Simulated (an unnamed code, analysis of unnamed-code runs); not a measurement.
# V_Cl (0) in a 48-atom cell of AlClO (Pmmn), part 2 of 2

Wanted: the geometry of V_Cl at charge 0 in AlClO (Pmmn), and the states that it brings. We take a cell of 48 host atoms with 1 Cl taken out.

unnamed code; plane-wave PAW DFT, PBEsol; relaxation and single points of a defect supercell.

So far: The structure; Geometry, PBEsol.

## Step 3: Single point

Level of this step: plane-wave PAW DFT, PBEsol; single point of a neutral defect supercell on the structure relaxed with PBEsol (unnamed code).

This run also reports how far each state near the gap is spread, and the spin density at the nuclei.

Contents of q0_M1.point/input.yaml:

```yaml
crystal:
  checkpoint: "../q0_M1.relax_smeared.run"
  host: checkpoint
basis:
  ecutwfc: 420
  xc_grid: 2
hamiltonian:
  xc: pbesol
kpoints:
  mp_grid: { grid: [1, 1, 1] }
magnetization:
  spin_polarized: true
  initial_magnetization: 1
  spin_locking: { lock_magnetization: hard }
scf:
  occupations: { method: fermi_dirac, width: 0.01 }
  max_iter: 80
output:
  forces: true
  eigenvalues: true
  charged_corrections:
    epsilon: [3.43, 2.94, 3.12]
    static_epsilon: [9.45, 5.08, 4.65]
    defect_position: [0.5, 0.5, 0.698362]
  eigenstates: { localisation: true }
  populations: true
  efg: {}
  band_densities: [{ bands: [v1, v1] }, { bands: [c1, c1] }]
  write_density: true
  write_potential: true
  volumetric_format: npy
checkpoint:
  read: "../q0_M1.relax_smeared.run"
  write: "../q0_M1.point.run"
  compress: false
  write_wavefunctions: false
  write_every: 100000
```

On the command line:

```console
$ dft run input.yaml --threads 4 --pin off --max-ram 7536MiB --backend cpu --events-out ev --progress --plain --runs-dir out
```

Numbers of over 12 decimals in the logs are rounded to 6 here.

The program printed:

```text
[...]
crystal.checkpoint: the structure is that of <dir>, a `relax` run, at its step 6: its result, under pbesol at a charge of 0 e; 47 atoms read, 0 with a starting moment; crystal.structure_sha256 for this input is
[...]
Crystal: 47 atoms, lattice volume = 757.059 Å³
Basis set: ecut = 420 eV, 14763 PW (Γ), exchange–correlation on 144×144×120 points (8 copies of the dense FFT grid, shifted against one another)
Bands: 172, of which v1, the nominal top of the filled ones, is band 125 counted from 1 (124 counted from 0)
Symmetry: 1 space group operations
[...]
k-points: 1
[...]
Starting moments: Σ|m| = 1 μB on 47 of 47 sites; this step starts from the density that it was given
[...]
SCF iter   1: F=—  HF=-33348.727250 eV  |F-HF|=—  |Δ(HF+E_count)|=         —  Δρ=5.59e-7 (↑5.38e-7 ↓5.59e-7)  dr2=1.53e-8  dr2_m=5.35e-11  M=1.000 μB ∫|m|=1.034 μB  β_m=0.30  ethr=1.95e-11  ⟨swp⟩=4.0  Hψ=824  notcnv=0
[...]
SCF iter   2: F=-33348.727250 eV  HF=-33348.727250 eV  |F-HF|=7.70e-9  |Δ(HF+E_count)|=   4.09e-9  Δρ=4.12e-7 (↑4.11e-7 ↓4.12e-7)  dr2=9.79e-9  dr2_m=3.11e-11  M=1.000 μB ∫|m|=1.034 μB  ethr=6.14e-12  ⟨swp⟩=7.5  Hψ=1635  notcnv=0
SCF 1 converged in 2 iterations: F = -33348.727250 eV  dr2 = 9.79e-9
[...]
SCF converged after 2 iterations
Magnetization: 1.0000 μB (125.0000 up, 124.0000 down)
Absolute magnetization: 1.0377 μB (∫|ρ↑−ρ↓|, with the PAW one-centre terms)
[...]
Per-site moments (μB) at R_I (Å): [(0.000325113, 0.771410), (0.000325227, 0.771400), (9.600298542944463e-5, 0.765807), [... 44 left out ...]
Free energy (F): -33348.727250 eV
[...]
Internal energy: -33348.727250 eV  (E = F + TS)
E sigma→0 (E₀):  -33348.727250 eV
Fermi energy:    6.566361 (↑ 7.300539, ↓ 5.025462) eV
[...]
--- Forces (eV/Å), atoms counted from 1 ---
  atom   1  Al    -0.00069080     0.00152282    -0.00174413
  atom   2  Al     0.00058866     0.00194828    -0.00222342
  [... 3 atoms left out ...]
  atom   6  Cl     0.00038341     0.00045112     0.00100804
  [... 7 atoms left out ...]
  atom  14  Al     0.00120280     0.00004755    -0.00229991
  [... 3 atoms left out ...]
  atom  18  Cl     0.00101314     0.00007370    -0.00099691
  [... 3 atoms left out ...]
  atom  22  O      0.00052263    -0.00041421    -0.00275488
  [... 2 atoms left out ...]
  atom  25  Al     0.00013378     0.00015846    -0.00515201
  [... 4 atoms left out ...]
  atom  30  Cl    -0.00071401     0.00009010    -0.00128070
  [... 2 atoms left out ...]
  atom  33  O      0.00055874    -0.00127729    -0.00164151
  [... 10 atoms left out ...]
  atom  44  O     -0.00155868     0.00002119    -0.00353113
  atom  45  O      0.00177169     0.00148346    -0.00251643
  atom  46  O     -0.00120177    -0.00029032     0.00743012
  [... 1 atom left out ...]
  max |Σ_I F_I| component: 4.56e-5 eV/Å
--- PAW observables at the nuclei: V_zz in 10²¹ V/m², potentials from the cell's mean, atoms counted from 1 ---
  [... 10 lines on atoms farther from the defect left out ...]
  atom   6  Cl V_zz =    -9.374408   η = 0.1135   by run symmetry: allowed
            electrostatic potential = -1774.312352 V   contact ρ = 24017.523350 e/Å³   contact ρ_s (e/Å³): all electrons +0.079100, valence +0.079003
  [... 14 lines on atoms farther from the defect left out ...]
  atom  14  Al V_zz =    -1.924748   η = 0.7020   by run symmetry: allowed
[...]
atom  18  Cl V_zz =   -11.272533   η = 0.5552   by run symmetry: allowed
[...]
atom  22  O  V_zz =    +1.716595   η = 0.8415   by run symmetry: allowed
[...]
atom  25  Al V_zz =    -1.926047   η = 0.7060   by run symmetry: allowed
[...]
atom  30  Cl V_zz =   -11.273425   η = 0.5552   by run symmetry: allowed
[...]
atom  33  O  V_zz =    +1.717324   η = 0.8430   by run symmetry: allowed
[...]
atom  44  O  V_zz =    +1.716998   η = 0.8414   by run symmetry: allowed
[...]
atom  45  O  V_zz =    +1.717674   η = 0.8420   by run symmetry: allowed
[...]
atom  46  O  V_zz =    +1.647600   η = 0.0770   by run symmetry: allowed
[...]
--- Band table (eV) ---
[...]
--- Löwdin populations: 47 sites ---
  site symbol       q [e]    m [muB]
     0     Al      1.8813     0.0020
     1     Al      1.8813     0.0020
  [... 3 atoms left out ...]
     5     Cl      7.1806     0.0022
  [... 7 atoms left out ...]
    13     Al      1.9827     0.3499
  [... 3 atoms left out ...]
    17     Cl      7.1733     0.0204
  [... 3 atoms left out ...]
    21      O      6.8050     0.0120
  [... 2 atoms left out ...]
    24     Al      1.9824     0.3494
  [... 4 atoms left out ...]
    29     Cl      7.1733     0.0203
  [... 2 atoms left out ...]
    32      O      6.8050     0.0120
  [... 10 atoms left out ...]
    43      O      6.8050     0.0120
    44      O      6.8050     0.0120
    45      O      6.7988     0.0824
  [... 1 atom left out ...]
  spilling = 0.008420 (of n_electrons = 249.000000)
--- Band densities, each state counted as filled ---
  window                                       electrons  max residual (eV)  cut levels
  bands: [v1, v1]                    1.000000 + 1.000000             3.0e-5           0
  bands: [c1, c1]                    1.000000 + 1.000000             1.9e-5           0
```

Elapsed: 6.1 s, on 4 threads of Intel Xeon 6975P-C (Granite Rapids), shared host; peak memory 1.1 GiB; 22 s of CPU time.

States next to the filling edge at the first k-point, on the run's own zero (eigenstates.tsv). The participation number counts the atoms that a state is spread over, of 47; bands count from 0.

| spin | band | energy (eV) | occupation | participation | largest share on | share |
| --- | --- | --- | --- | --- | --- | --- |
| down | 118 | 2.434 | 1.00 | 15.8 | Cl5 | 0.10 |
| down | 119 | 2.575 | 1.00 | 14.2 | Cl6 | 0.10 |
| down | 120 | 2.594 | 1.00 | 14.1 | Cl17 | 0.12 |
| down | 121 | 2.611 | 1.00 | 9.8 | Cl19 | 0.11 |
| down | 122 | 2.679 | 1.00 | 7.0 | Cl17 | 0.19 |
| down | 123 | 2.816 | 1.00 | 8.7 | Cl8 | 0.13 |
| down | 124 | 7.235 | 0.00 | 7.5 | Al14 | 0.24 |
| down | 125 | 8.864 | 0.00 | 40.4 | Al14 | 0.05 |
| down | 126 | 9.653 | 0.00 | 25.2 | Al4 | 0.05 |
| down | 127 | 9.734 | 0.00 | 21.9 | Cl17 | 0.07 |
| down | 128 | 9.769 | 0.00 | 40.2 | Al13 | 0.05 |
| up | 119 | 2.573 | 1.00 | 14.5 | Cl6 | 0.09 |
| up | 120 | 2.591 | 1.00 | 13.4 | Cl17 | 0.12 |
| up | 121 | 2.610 | 1.00 | 9.8 | Cl19 | 0.11 |
| up | 122 | 2.671 | 1.00 | 7.0 | Cl17 | 0.19 |
| up | 123 | 2.815 | 1.00 | 8.7 | Cl8 | 0.13 |
| up | 124 | 5.898 | 1.00 | 5.3 | Al14 | 0.29 |
| up | 125 | 8.703 | 0.00 | 44.2 | Cl7 | 0.03 |
| up | 126 | 9.267 | 0.00 | 6.0 | Al14 | 0.27 |
| up | 127 | 9.644 | 0.00 | 25.5 | Al4 | 0.06 |
| up | 128 | 9.748 | 0.00 | 39.9 | Al13 | 0.05 |
| up | 129 | 9.756 | 0.00 | 19.9 | Cl6 | 0.07 |

Under PBEsol at the zone centre alone, the highest filled state is spin up, spread over 5 of 47 atoms, and the lowest empty one, 1.34 eV above it, is spin down, spread over 7 of 47 atoms.

Löwdin populations of the atoms near the centre, and their excess over far atoms of the same element, which can also hold differences between inequivalent host sites (the log counts sites from 0):

| atom | distance from the centre (Å) | electrons | excess |
| --- | --- | --- | --- |
| Al25 | 2.27 | 1.982 | 0.098 |
| Al14 | 2.28 | 1.983 | 0.098 |
| O46 | 2.98 | 6.799 | -0.007 |
| Cl30 | 3.01 | 7.173 | -0.006 |
| Cl18 | 3.02 | 7.173 | -0.006 |
| O33 | 3.20 | 6.805 | -0.001 |
| O45 | 3.20 | 6.805 | -0.001 |
| O22 | 3.20 | 6.805 | -0.001 |

The largest moments in the atoms' spheres: O46 0.07, Al14 0.04, Al25 0.04, Cl18 0.02, Cl30 0.02, O44 0.01 μB.

Contact couplings A = (2/3) μ0 ge μB gN μN ρs / (2S h), for each element's most abundant magnetic isotope:

| atom | isotope | distance from the centre (Å) | contact spin density (e/Å³) | A (MHz) |
| --- | --- | --- | --- | --- |
| Al14 | 27Al | 2.28 | 2.32 | 401.1 |
| Al25 | 27Al | 2.27 | 2.32 | 399.9 |
| O46 | 17O | 2.98 | 0.815 | -73.2 |
| Cl18 | 35Cl | 3.02 | 0.684 | 44.4 |
| Cl30 | 35Cl | 3.01 | 0.683 | 44.4 |
| O44 | 17O | 3.21 | 0.317 | -28.5 |
| O22 | 17O | 3.20 | 0.317 | -28.5 |
| O45 | 17O | 3.20 | 0.317 | -28.4 |
| O33 | 17O | 3.20 | 0.316 | -28.4 |
| Cl5 | 35Cl | 6.27 | 0.282 | 18.3 |

Spin density in the ac plane at fractional y = 0.500, through the centre, with atoms of Cl and O within 0.45 Å of it.

Ten even steps from '0' (0.00 e/Å³) to '9' (0.18 e/Å³), each cell a mean:
```
000000010000000000010000000
000000010001111100011000000
000000000013344321000000000
000000000024555531000000000
000000000123455431000000000
000000000012333221000000000
000000000001111110000000000
000000000000000000000000000
000000000000000000000000000
000000000000000000000000000
000000000000000000000000000
000000000000000000000000000
000000000000000000000000000
000000000000000000000000000
000000000000000000000000000
000000000000000000000000000
000000000000000000000000000
000000000000000000000000000
000000000000000000000000000
000000000000011000000000000
000000000000032000000000000
000000000000164000000000000
000000000000296000000000000
```
Columns run along a (9.6 Å), rows up along c (8.3 Å). Atoms in or near the plane, at fractional coordinates: Cl at (0.00, 0.70), Cl at (0.25, 0.30), O at (0.25, 0.96), O at (0.00, 0.05), Cl at (0.75, 0.30), O at (0.75, 0.96), O at (0.50, 0.06).

Electrostatic potential energy in the ac plane at fractional y = 0.500, through the centre, with atoms of Cl and O within 0.45 Å of it. With pseudopotentials it is smooth inside the atoms' cores, unlike the true potential.

Ten even steps from '0' (-45 eV) to '9' (11 eV), each cell a mean:
```
688884003888878888610178887
888885114888888888720278888
988888668888898888875788888
888899999988999989999999888
578999999999999999999999986
027999999999999999999999851
005999999999999999999999830
016999999999999999999999840
358999999999999999999999974
889999999999999999999999998
999999999999999999999999999
999999999999999999999999999
999999999999999999999999999
999997668999999999876689999
999983114899999999620169999
999971002799999998500048999
999972002799999999510048999
999986336899999999753479999
999988888899999999887888999
889888888889867888888888898
258888888888412688889888873
027888888887200588888888850
138886336888412788842488861
```
Columns run along a (9.6 Å; values clipped at the 3rd and 97th percentile), rows up along c (8.3 Å). Atoms in or near the plane, at fractional coordinates: Cl at (0.00, 0.70), Cl at (0.25, 0.30), O at (0.25, 0.96), O at (0.00, 0.05), Cl at (0.75, 0.30), O at (0.75, 0.96), O at (0.50, 0.06).

Valence density in the ac plane at fractional y = 0.500, through the centre, with atoms of Cl and O within 0.45 Å of it. It is the smooth field of the valence electrons, not physical close to the nuclei.

Ten steps, logarithmic in the rise over the least value, from '_' (0.0 e/Å³) to '@' (6.9 e/Å³), each cell a mean:
```
**++==--==##@@@@%%++----++++++==----**@@@@@@**----==**
==--::::==##@@@@##==--::--------::--**%%@@%%++--::----
--::::::--++****++--::::::::::::::::==**##**==::::::::
==----::::--------::..::::::::::::::::------::::::--==
**++==::..................::::................::--==++
****++--..____________............__________..::==****
==****--..__________________________________..::==****
****++--..____________________________________::==****
****==::..____________________________________..--++**
==--::..________________________________________..--==
::....____________________________________________....
__________......______________________......__________
________..::----::..______________..::------::..______
______..--++++++==--..____________::==++++++==::..____
____..::==********==::__________..--++******++--..____
____..--++##++++**++::..________..==****==****==::____
____..--++********++::..________..--**********==::____
......::==******++==::............--++******++--::....
::::::::--========--::::::----::::::--==++==--::::::::
++==--::::------::::::--++****==::::::------::::::--++
%%##==--::::----::::--++##@@%%**--::::------::::--**%%
@@%%++----==++++==----++%%@@@@##==----==++++----==##@@
@@%%++--==**%%%%**==--==##%%%%**----++##%%##++--==**%%
```
Columns run along a (9.6 Å), rows up along c (8.3 Å). Atoms in or near the plane, at fractional coordinates: Cl at (0.00, 0.70), Cl at (0.25, 0.30), O at (0.25, 0.96), O at (0.00, 0.05), Cl at (0.75, 0.30), O at (0.75, 0.96), O at (0.50, 0.06).

From the caveats of place-levels on the PBEsol run of this state at the zone centre alone, each cut to its opening words:

- charge 0 (1 μB): its only k-point is the zone centre, where a defect's energies can be off by tenths of an eV or more
- charge 0 (1 μB): its displacements don't fall off away from the defect: farther atoms stand 0.02 Å off the host's places
- charge 0 (1 μB): flagged: stability check not made

## Step 4: Results

- charge: 0
- total moment: 1.00 μB, locked in the input
- energy gained in the first finished relaxation of this state as set up: 2.21 eV, from the randomly displaced start
- largest displacement from the ideal sites: 0.12 Å
- atoms nearest to the centre: Al 2.27, Al 2.28, O 2.98, Cl 3.01, Cl 3.02, O 3.20, O 3.20, O 3.20, O 3.21 Å
- highest filled state at the first k-point: spin up, spread over 5 of 47 atoms
- lowest empty state at the first k-point: 1.34 eV above it, spin down, spread over 7 of 47 atoms
- largest contact hyperfine coupling: 401 MHz (27Al, Al14)

What this shows: At charge 0 the cell relaxes by 2.21 eV from its start (a figure that depends in part on that start) in its first finished relaxation; after the last one (PBEsol) atoms stand up to 0.12 Å from the ideal sites; at the first k-point the highest filled state is spread over 5 of 47 atoms and the lowest empty one lies 1.34 eV above it. place-levels (PBEsol) holds charge 0 at 1 μB, and puts (+1/0) at 3.59 eV above the valence top, with a gap of 5.65 eV. The energy fell by 2.208 eV from the randomly displaced start; against the sites as typed, Cl30 ends farthest off, by 0.12 Å, once the mean shift is taken out. What this leaves open: sampling at the zone centre alone can move energies of charged and open-shell states by tenths of an eV or more in cells of this size; the images are only 8.3 Å apart; PBEsol makes the gap too small and tends to spread out bound carriers.

[Logs are printed without paths, hosts, clocks, repeated set-up lines and the standing remarks that a program may print on its own settings, such as how far it seeks lower states.]

[Hosts, paths, dates, database ids (printed as entryN), source tags and the programs' standing remarks are cut or masked in the printed files.]

[A defect's name tells the site on which it was built; relaxed atoms can leave that site.]

[For some hosts the program warned that the k-mesh of the response run may be too coarse for force constants and the static dielectric constant; such warnings are not shown here.]
